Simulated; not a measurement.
# ZrO2 (Cubic zirconia, Fm-3m): modes against uniaxial strain along [110], part 2 of 3

Aim: how do the optical modes of ZrO2 (Cubic zirconia, Fm-3m) shift and split under this strain?

DFT LDA, scalar-relativistic, plane waves, PAW; PAW set soft_1.

So far. Step 3 (Tight relaxation): The forces vanish by symmetry and the pressure is -0.004 GPa, within the tolerances set. The cell now holds 10.58 Å³/atom.

The database entry behind the starting cell differs from later determinations by our own check (about 0.5 % short), so it need not match the best structure at ambient conditions.

### 4. Zone-centre response at rest

The modes at rest are the reference of the series, and the response to a field gives the dielectric tensor and the Born charges.

The input, input.yaml:

```yaml
crystal:
  lattice:
    - [0.0, 2.5132368713, 2.5132368713]
    - [2.5132368713, 0.0, 2.5132368713]
    - [2.5132368713, 2.5132368713, 0.0]
  atoms:
    - { symbol: O, position: [0.25, 0.25, 0.25] }
    - { symbol: O, position: [0.75, 0.75, 0.75] }
    - { symbol: Zr, position: [0.0, 0.0, 0.0] }
kpoints:
  mp_grid: { grid: [8, 8, 8] }
hamiltonian:
  xc: lda
  pseudopotentials: { kind: paw, paw: { folder: soft_1 }, xc_functional: pbe }
scf:
  occupations: { method: fixed }
output:
  eigenvalues: true
phonons:
  method: dfpt
  dielectric: true
  rigid_motions: translations
```

Run with:

```bash
$ dft run input.yaml --threads 4 --pin off --max-ram 10240MiB --backend cpu --events-out ev --progress --plain --runs-dir out
```

Numbers of over 12 decimals in the logs are rounded to 6 here.

The program printed:

```text
[...]
Crystal: 3 atoms, lattice volume = 31.749 Å³
Basis set: ecut = 420 eV, 609 PW (Γ), exchange–correlation on 48×48×48 points (8 copies of the dense FFT grid, shifted against one another)
Bands: 16, of which v1, the nominal top of the filled ones, is band 12 counted from 1 (11 counted from 0)
Symmetry: 48 space group operations
k-points: 95 of 512 (irreducible under 4 space group operations, time reversal used)
[...]
SCF iter   1: F=—  HF=-5193.751753 eV  |F-HF|=—  |Δ(HF+E_count)|=         —  Δρ=5.61e-2  dr2=9.29e-1  ethr=3.10e-3  ⟨swp⟩=4.0  Hψ=6721  notcnv=0  defer=190
[...]
SCF iter   9: F=-5193.579285 eV  HF=-5193.579285 eV  |F-HF|=7.28e-12  |Δ(HF+E_count)|=  4.82e-10  Δρ=1.48e-7  dr2=7.85e-12  ethr=1.00e-12  ⟨swp⟩=7.0  Hψ=9988  notcnv=0
SCF 1 converged in 9 iterations: F = -5193.579285 eV  dr2 = 7.85e-12
[...]
DFPT response loops at Γ: preconditioner auto → none (the input reference at scf.mixing.eps_inf says where Resta's filter doesn't serve); β = 0.50; Broyden in place of MSR1
SCF converged after 9 iterations
Free energy (F): -5193.579285 eV
[...]
Internal energy: -5193.579285 eV  (E = F + TS)
E sigma→0 (E₀):  -5193.579285 eV
Fermi energy:    12.358904 eV
[...]
--- Band table (eV; the first three rows and the last of 95) ---
  k-point 0: bands = [... 8 lower, 6.8559, 11.8030, 11.8030, 11.8030, 15.7098, 15.7098, 19.0098, 22.2153]
  k-point 1: bands = [... 8 lower, 7.3149, 11.4274, 11.5001, 11.5001, 16.0287, 16.0287, 19.4762, 21.6399]
  k-point 2: bands = [... 8 lower, 8.3771, 10.6801, 10.9870, 10.9870, 16.4817, 16.4817, 19.3484, 21.4990]
  k-point 94: bands = [... 8 lower, 9.8958, 9.8958, 10.9221, 12.1445, 16.8666, 17.0417, 19.0002, 19.0002]
--- Phonons (Γ-DFPT): 2 representative perturbations + reference, on 95 of 512 k-points (Σ response iterations 6) ---
  k mesh reduced under 4 symmetry operations, with k and −k counted as one. Each operation leaves every solved perturbation unchanged. A smaller set is not considered because the run solves the response to a homogeneous field
  ASR residual: 1.064e-4 → 0.000e0 eV/Å²; symmetrization residual: 1.092e-6 eV/Å²
  ASR residual per site (eV/Å²): 2.92e-5 2.92e-5 1.06e-4
  Γ frequencies (cm⁻¹): 0.00 0.00 0.00 262.41 262.41 262.41 580.30 580.30 580.30
  ε∞ (high-frequency dielectric tensor):
        5.801390    -0.000000     0.000000
        0.000000     5.801390     0.000000
        0.000000     0.000000     5.801390
  ε⁰ (static dielectric tensor: ions relaxed, cell fixed):
       37.142153    -0.000000    -0.000000
       -0.000000    37.142153     0.000000
       -0.000000     0.000000    37.142153
  ε⁰ − ε∞ (ionic part):
       31.340763    -0.000000    -0.000000
       -0.000000    31.340763     0.000000
       -0.000000     0.000000    31.340763
  softest optical mode at Γ: 262.41 cm⁻¹; the repairs (sum rule, projections) moved no ω² at Γ by more than (0.82 cm⁻¹)²
  Born effective charges Z* (e; rows j = field, columns β = displacement):
    site 0:
        -2.87166    0.00000   -0.00000
        -0.00000   -2.87166   -0.00000
         0.00000    0.00000   -2.87166
    site 1:
        -2.87166   -0.00000    0.00000
         0.00000   -2.87166    0.00000
        -0.00000    0.00000   -2.87166
    site 2:
         5.74332   -0.00000    0.00000
         0.00000    5.74332    0.00000
         0.00000   -0.00000    5.74332
  Z* charge neutrality: 2.195e-6 e pre-enforcement
  k-mesh period / interband length: 28.4 Å / 1.39 Å = 20.53 at k = (0.0000, 0.0000, 0.0000), direct gap 3.907 eV — 14 or more, which is no proof of convergence
  optical modes at Γ without the LO–TO term, one row a degenerate level:
      ω (cm⁻¹)  modes    IR ((D/Å)²/amu)
        262.41      3            96.3759
        580.30      3             0.0000
  optical modes at Γ + LO–TO along q̂ = [1.0000, 0.0000, 0.0000]:
      ω (cm⁻¹)  modes    IR ((D/Å)²/amu)
        262.41      2            64.2506
        580.30      3             0.0000
        663.97      1            32.1253
  optical modes at Γ + LO–TO along q̂ = [0.0000, 1.0000, 0.0000]:
      ω (cm⁻¹)  modes    IR ((D/Å)²/amu)
        262.41      2            64.2506
        580.30      3             0.0000
        663.97      1            32.1253
  optical modes at Γ + LO–TO along q̂ = [0.0000, 0.0000, 1.0000]:
      ω (cm⁻¹)  modes    IR ((D/Å)²/amu)
        262.41      2            64.2506
        580.30      3             0.0000
        663.97      1            32.1253
```

The job ended after 31 s (4 threads of Intel Xeon at 2.50GHz (Skylake/Cascade Lake), shared host; peak memory 0.49 GiB).

In the SCF lines HF is the Harris–Foulkes energy and dr2 the Hartree energy of the density residual, in eV; the loop may stop once dr2 is under the threshold and the program's other checks hold. Hψ counts applications of the Hamiltonian.

Numbers from this step:

```yaml
sum_rule_residual_before_enforcement: 1.06e-4 eV/Å²
miss_of_the_charge_sum_rule: 2.19e-6 e
point_group: m-3m
highest_optical_mode_at_the_zone_centre_no_lo_to_term: 580.3 cm⁻¹
lowest_optical_zone_centre_mode: 262.4 cm⁻¹
mean_high_frequency_dielectric_constant: 5.801
largest_born_charge_third_of_the_trace: 5.743 e
mean_static_dielectric_constant: 37.14
top_of_the_zone_centre_spectrum_with_the_field: 664.0 cm⁻¹
```

Without the LO-TO term. Patterns of degenerate modes are one choice out of their space. Modes at Γ, with each element's share of the kinetic energy:

| mode | frequency (cm⁻¹) | symmetry | O % | Zr % |
| --- | --- | --- | --- | --- |
| 1 | 0.0 | acoustic | 26 | 74 |
| 2 | 0.0 | acoustic | 26 | 74 |
| 3 | 0.0 | acoustic | 26 | 74 |
| 4 | 262.4 | T1u | 74 | 26 |
| 5 | 262.4 | T1u | 74 | 26 |
| 6 | 262.4 | T1u | 74 | 26 |
| 7 | 580.3 | T2g | 100 | 0 |
| 8 | 580.3 | T2g | 100 | 0 |
| 9 | 580.3 | T2g | 100 | 0 |

Displacements in mode 4 (262.4 cm⁻¹), the largest set to 1:
```
O1   0.00 -0.35  1.00
O2   0.00 -0.35  1.00
Zr3  0.00  0.12 -0.35
```

Displacements in mode 8 (580.3 cm⁻¹), the largest set to 1:
```
O1   0.00 -0.07 -1.00
O2   0.00  0.07  1.00
Zr3  0.00  0.00  0.00
```

Optical modes at the zone centre, without and with the macroscopic field of the longitudinal modes; each column is sorted by frequency, so a row need not hold one and the same mode. Modes with and without the field, by row:

| rank among optical modes | no field (cm⁻¹) | q along (1, 0, 0) (cm⁻¹) |
| --- | --- | --- |
| 1 | 262.4 | 262.4 |
| 2 | 262.4 | 262.4 |
| 3 | 262.4 | 580.3 |
| 4 | 580.3 | 580.3 |
| 5 | 580.3 | 580.3 |
| 6 | 580.3 | 664 |

Born charge (rows field, columns displacement) (e), principal values of the symmetric part by kind of site:

| atom | atoms with these values | low | middle | high | mean |
| --- | --- | --- | --- | --- | --- |
| O1 | 2 | -2.87 | -2.87 | -2.87 | -2.87 |
| Zr3 | 1 | 5.74 | 5.74 | 5.74 | 5.74 |

In full for O1:

```
-2.87  0.00  0.00
 0.00 -2.87  0.00
 0.00  0.00 -2.87
```

High-frequency dielectric tensor:

```
5.80 0.00 0.00
0.00 5.80 0.00
0.00 0.00 5.80
```

Static dielectric tensor (ions relaxed, fixed cell):

```
37.14  0.00  0.00
 0.00 37.14  0.00
 0.00  0.00 37.14
```

Transverse modes. Lines of the infrared spectrum (strongest = 100):

| position (cm⁻¹) | label | relative intensity |
| --- | --- | --- |
| 262 | T1u | 100 |
| 580 | T2g | 0.0 |

Before it was imposed, the acoustic sum rule was missed by 1.1e-4 eV/Å² and the charge sum rule by 2.2e-6 e. Small misses are needed for a sound result but don't prove that mesh and cutoff are converged. The lowest optical mode is real, 262 cm⁻¹.

### 5. Relaxation of a member: uniaxial strain of +4 % along [110]

The cell takes a uniaxial strain of +4 % along [110]. The strained length and the angles are held, while the rest of the cell and the atoms relax.

input.yaml, the sections that differ from step 4:

```yaml
crystal:
  lattice:
    - [0.0730173092, 2.540749037, 2.5083315216]
    - [2.540749037, 0.0730173092, 2.5083315216]
    - [2.6137663461, 2.6137663461, -1.0e-10]
  atoms:
    - { symbol: O, position: [0.2464171915, 0.2464171915, 0.2535828085] }
    - { symbol: O, position: [0.7535828085, 0.7535828085, 0.7464171915] }
    - { symbol: Zr, position: [0.0, 0.0, 0.0] }
  conventional_axes: [[0, 0, 1], [1, -1, 0], [1, 1, -1]]
output:
  forces: true
  stress: true
  eigenvalues: true
relax:
  adjacent_minimum: "off"
  f_tol: 0.001
  max_steps: 60
  cell: { stress_tol: 0.01, fix: [a, angles] }
# kpoints, hamiltonian, scf: as in step 4
# phonons: removed
```

The program printed:

```text
[...]
Crystal: 3 atoms, lattice volume = 32.358 Å³
Basis set: ecut = 420 eV, 627 PW (Γ)
Bands: 16, of which v1, the nominal top of the filled ones, is band 12 counted from 1 (11 counted from 0)
Symmetry: 8 space group operations
[...]
k-points: 95 of 512
[...]
--- Relaxed structure (5 steps of the walk, 5 accepted, 2 SCFs on fresh bases) ---
[...]
cell:  # Å, volume = 32.1578 Å³
    - [0.079993, 2.533773, 2.506998]
    - [2.533773, 0.079993, 2.506998]
    - [2.6137663461, 2.6137663461, -1.0210170898957671e-10]
  atoms:
    - { symbol: O, position: [0.245380, 0.245380, 0.254620] }
    - { symbol: O, position: [0.754620, 0.754620, 0.745380] }
    - { symbol: Zr, position: [0, 0, 0] }
[key lines of the parts left out:]
SCF converged after 6 iterations
Free energy (F): -5193.543350 eV
Fermi energy:    12.218300 eV
P = ⅓ Tr σ = -3.0414 GPa (-30.414 kbar)
```

Run time: 22 s. Hardware: 4 threads; peak memory 0.38 GiB; 45 s of CPU time.

The steps of the relaxation:

| step | energy less that of the first step (eV) | largest force component (eV/Å) | pressure (GPa) | volume (Å³) |
| --- | --- | --- | --- | --- |
| 1 | 0.0000 | 0.0499 | -4.60 | 32.36 |
| 2 | -0.0021 | 0.0546 | -2.95 | 32.15 |
| 3 | -0.0023 | 0.0068 | -2.98 | 32.15 |
| 4 | -0.0023 | 0.0005 | -3.04 | 32.16 |
| 5* | -0.0016 | 0.0006 | -3.08 | 32.16 |
| 6 | -0.0016 | 0.0000 | -3.04 | 32.16 |
| 7* | -0.0016 | 0.0000 | -3.04 | 32.16 |

Relaxation steps marked * repeat the geometry before them on a plane-wave basis chosen anew for their cell, so energy and pressure can jump there.

Forces are held to the 8 operations that the run works with; a distortion that breaks them can't arise in this run.

| conventional cell, symmetrised | before | after | change |
| --- | --- | --- | --- |
| a (Å) | 3.490 | 3.470 | -0.6 % |
| b (Å) | 3.696 | 3.696 | -0.0 % |
| c (Å) | 5.017 | 5.014 | -0.1 % |
| volume (Å³/atom) | 10.79 | 10.72 | -0.6 % |

The relaxed structure:

```
O Zr
1.0
     0.07999    2.53377    2.50700
     2.53377    0.07999    2.50700
     2.61377    2.61377    0.00000
O Zr
2 1
Cartesian
  1.3069 1.3069 1.2303
  3.9206 3.9206 3.7837
  0.0000 0.0000 0.0000
```

Numbers from this step:

| Item | Value |
| --- | --- |
| pressure | -3.041 GPa |
| gap on the k-mesh | 3.218 eV |
| volume per atom | 10.72 Å³ |

The largest force component left is 0.027 meV/Å.

### 6. Zone-centre modes of the member: uniaxial strain of +4 % along [110]

The zone-centre modes follow for uniaxial strain of +4 % along [110].

input.yaml, the sections that differ from step 5:

```yaml
crystal:
  lattice:
    - [0.0799933984, 2.5337729478, 2.5069982282]
    - [2.5337729478, 0.0799933984, 2.5069982282]
    - [2.6137663461, 2.6137663461, -1.0e-10]
  atoms:
    - { symbol: O, position: [0.2453802041, 0.2453802041, 0.2546197959] }
    - { symbol: O, position: [0.7546197959, 0.7546197959, 0.7453802041] }
    - { symbol: Zr, position: [0.0, 0.0, 0.0] }
output:
  eigenvalues: true
phonons:
  method: dfpt
# kpoints, hamiltonian, scf: as in step 5
# relax: removed
```

The program printed:

```text
zone centre: on kpoints.mp_grid the ground state, and the responses unless they are solved on pairs of k-points, stand on 150 of the mesh's 512 k-points, reduced under 2 symmetry operations, with k and −k counted as one. Each operation leaves every solved displacement unchanged or reverses it
[...]
Crystal: 3 atoms, lattice volume = 32.158 Å³
Basis set: ecut = 420 eV, 627 PW (Γ), exchange–correlation on 60×60×60 points (8 copies of the dense FFT grid, shifted against one another)
Bands: 16, of which v1, the nominal top of the filled ones, is band 12 counted from 1 (11 counted from 0)
Symmetry: 8 space group operations
k-points: 150 of 512 (irreducible under 2 space group operations, time reversal used)
[...]
SCF iter   1: F=—  HF=-5193.704893 eV  |F-HF|=—  |Δ(HF+E_count)|=         —  Δρ=5.48e-2  dr2=8.88e-1  ethr=3.10e-3  ⟨swp⟩=4.0  Hψ=10615  notcnv=0  defer=300
[...]
SCF iter   9: F=-5193.543351 eV  HF=-5193.543351 eV  |F-HF|=1.82e-12  |Δ(HF+E_count)|=  2.73e-11  Δρ=1.58e-7  dr2=5.88e-12  ethr=1.00e-12  ⟨swp⟩=8.1  Hψ=13986  notcnv=0
SCF 1 converged in 9 iterations: F = -5193.543351 eV  dr2 = 5.88e-12
[...]
SCF converged after 9 iterations
Free energy (F): -5193.543351 eV
[...]
Internal energy: -5193.543351 eV  (E = F + TS)
E sigma→0 (E₀):  -5193.543351 eV
Fermi energy:    12.218299 eV
[...]
--- Band table (eV; the first three rows and the last of 150) ---
  k-point 0: bands = [... 8 lower, 6.8462, 11.4772, 11.6033, 11.6851, 15.4362, 15.4954, 18.7026, 21.6219]
  k-point 1: bands = [... 8 lower, 7.0787, 11.2325, 11.2626, 11.3625, 15.7386, 15.7546, 19.1773, 21.0419]
  k-point 2: bands = [... 8 lower, 8.0950, 10.5214, 10.8059, 10.8188, 16.0902, 16.2136, 19.0302, 20.9758]
  k-point 149: bands = [... 8 lower, 9.1311, 10.2458, 10.8833, 12.2183, 15.8924, 16.9488, 18.3025, 19.2362]
[...]
ASR residual: 6.808e-5 → 0.000e0 eV/Å²; symmetrization residual: 1.377e-6 eV/Å²
  ASR residual per site (eV/Å²): 6.02e-5 6.02e-5 6.81e-5
  Γ frequencies (cm⁻¹): 0.00 0.00 0.00 208.40 254.68 279.23 553.27 569.86 584.64
  non-analytic LO–TO correction: not included (Born effective charges unavailable; polar crystals: no LO–TO splitting at Γ)
```

Elapsed: 30 s, on 4 threads; peak memory 0.54 GiB; 64 s of CPU time.

This step gave:

* sum-rule residual before enforcement: 6.81e-5 eV/Å²
* point group: mmm
* highest optical mode at the zone centre (no LO-TO term): 584.6 cm⁻¹
* lowest optical zone-centre mode: 208.4 cm⁻¹

Without the LO-TO term. Patterns of degenerate modes are one choice out of their space. Modes at Γ, with each element's share of the kinetic energy:

| mode | frequency (cm⁻¹) | symmetry | O % | Zr % |
| --- | --- | --- | --- | --- |
| 1 | 0.0 | acoustic | 26 | 74 |
| 2 | 0.0 | acoustic | 26 | 74 |
| 3 | 0.0 | acoustic | 26 | 74 |
| 4 | 208.4 | B2u | 74 | 26 |
| 5 | 254.7 | B1u | 74 | 26 |
| 6 | 279.2 | B3u | 74 | 26 |
| 7 | 553.3 | B3g | 100 | 0 |
| 8 | 569.9 | B2g | 100 | 0 |
| 9 | 584.6 | Ag | 100 | 0 |

Displacements in mode 4 (208.4 cm⁻¹), the largest set to 1:
```
O1   1.00  1.00  0.00
O2   1.00  1.00  0.00
Zr3 -0.35 -0.35  0.00
```

Displacements in mode 5 (254.7 cm⁻¹), the largest set to 1:
```
O1   0.00  0.00  1.00
O2   0.00  0.00  1.00
Zr3  0.00  0.00 -0.35
```

Without the LO-TO term the lowest optical mode is real, 208 cm⁻¹, and the highest lies at 584.6 cm⁻¹.

### 7. A member of the series: uniaxial strain of -4 % along [110]

The cell takes a uniaxial strain of -4 % along [110]. The strained length and the angles are held, while the rest of the cell and the atoms relax.

input.yaml, the sections that differ from step 6:

```yaml
crystal:
  lattice:
    - [-0.0746980276, 2.4874054241, 2.5198211604]
    - [2.4874054241, -0.0746980276, 2.5198211604]
    - [2.4127073965, 2.4127073965, 0.0]
  atoms:
    - { symbol: O, position: [0.2540968854, 0.2540968854, 0.2459031146] }
    - { symbol: O, position: [0.7459031146, 0.7459031146, 0.7540968854] }
    - { symbol: Zr, position: [0.0, 0.0, 0.0] }
  conventional_axes: [[0, 0, 1], [1, -1, 0], [1, 1, -1]]
output:
  forces: true
  stress: true
  eigenvalues: true
relax:
  adjacent_minimum: "off"
  f_tol: 0.001
  max_steps: 60
  cell: { stress_tol: 0.01, fix: [a, angles] }
# kpoints, hamiltonian, scf: as in step 6
# phonons: removed
```

The program printed:

```text
[...]
Crystal: 3 atoms, lattice volume = 31.153 Å³
Basis set: ecut = 420 eV, 591 PW (Γ)
Bands: 16, of which v1, the nominal top of the filled ones, is band 12 counted from 1 (11 counted from 0)
Symmetry: 8 space group operations
[...]
k-points: 95 of 512
[...]
--- Relaxed structure (5 steps of the walk, 5 accepted, 2 SCFs on fresh bases) ---
[...]
cell:  # Å, volume = 31.3870 Å³
    - [-0.082939, 2.495646, 2.522510]
    - [2.495646, -0.082939, 2.522510]
    - [2.4127073965, 2.4127073965, 0.0]
  atoms:
    - { symbol: O, position: [0.255523, 0.255523, 0.244477] }
    - { symbol: O, position: [0.744477, 0.744477, 0.755523] }
    - { symbol: Zr, position: [0, 0, 0] }
[key lines of the parts left out:]
SCF converged after 5 iterations
Free energy (F): -5193.538882 eV
Fermi energy:    12.578142 eV
P = ⅓ Tr σ = 3.4486 GPa (34.486 kbar)
```

Elapsed: 19 s, on 4 threads; peak memory 0.38 GiB; 42 s of CPU time.

Relaxation path:

| step | energy less that of the first step (eV) | largest force component (eV/Å) | pressure (GPa) | volume (Å³) |
| --- | --- | --- | --- | --- |
| 1 | 0.0000 | 0.1091 | 5.66 | 31.15 |
| 2 | -0.0012 | 0.0513 | 3.43 | 31.38 |
| 3 | -0.0015 | 0.0040 | 3.32 | 31.39 |
| 4 | -0.0016 | 0.0002 | 3.46 | 31.38 |
| 5* | -0.0025 | 0.0000 | 3.51 | 31.38 |
| 6 | -0.0025 | 0.0000 | 3.45 | 31.39 |
| 7* | -0.0025 | 0.0000 | 3.45 | 31.39 |

Relaxation steps marked * repeat the geometry before them on a plane-wave basis chosen anew for their cell, so energy and pressure can jump there.

Forces are held to the 8 operations that the run works with; a distortion that breaks them can't arise in this run.

| conventional cell, symmetrised | before | after | change |
| --- | --- | --- | --- |
| a (Å) | 3.412 | 3.412 | +0.0 % |
| b (Å) | 3.623 | 3.647 | +0.6 % |
| c (Å) | 5.040 | 5.045 | +0.1 % |
| volume (Å³/atom) | 10.38 | 10.46 | +0.8 % |

The relaxed structure:

```cif
data_structure
_symmetry_space_group_name_H-M 'P 1'
_symmetry_Int_Tables_number 1
_cell_length_a 3.5494
_cell_length_b 3.5494
_cell_length_c 3.4121
_cell_angle_alpha 61.272
_cell_angle_beta 61.272
_cell_angle_gamma 61.822
_cell_volume 31.39
loop_
_atom_site_label
_atom_site_type_symbol
_atom_site_fract_x
_atom_site_fract_y
_atom_site_fract_z
_atom_site_occupancy
O1 O 0.25552 0.25552 0.24448 1
O2 O 0.74448 0.74448 0.75552 1
Zr3 Zr 0.00000 0.00000 0.00000 1
```

Numbers from this step:

```
pressure          : 3.449 GPa
gap on the k-mesh : 3.268 eV
volume per atom   : 10.46 Å³
```

The largest force component left is 0.013 meV/Å.

[end of part 2 of 3]

[Logs are printed without paths, hosts, clocks, repeated set-up lines and the standing remarks that a program may print on its own settings, such as how far it seeks lower states.]

[Hosts, paths, dates, database ids (printed as entryN), source tags and the programs' standing remarks are cut or masked in the printed files.]
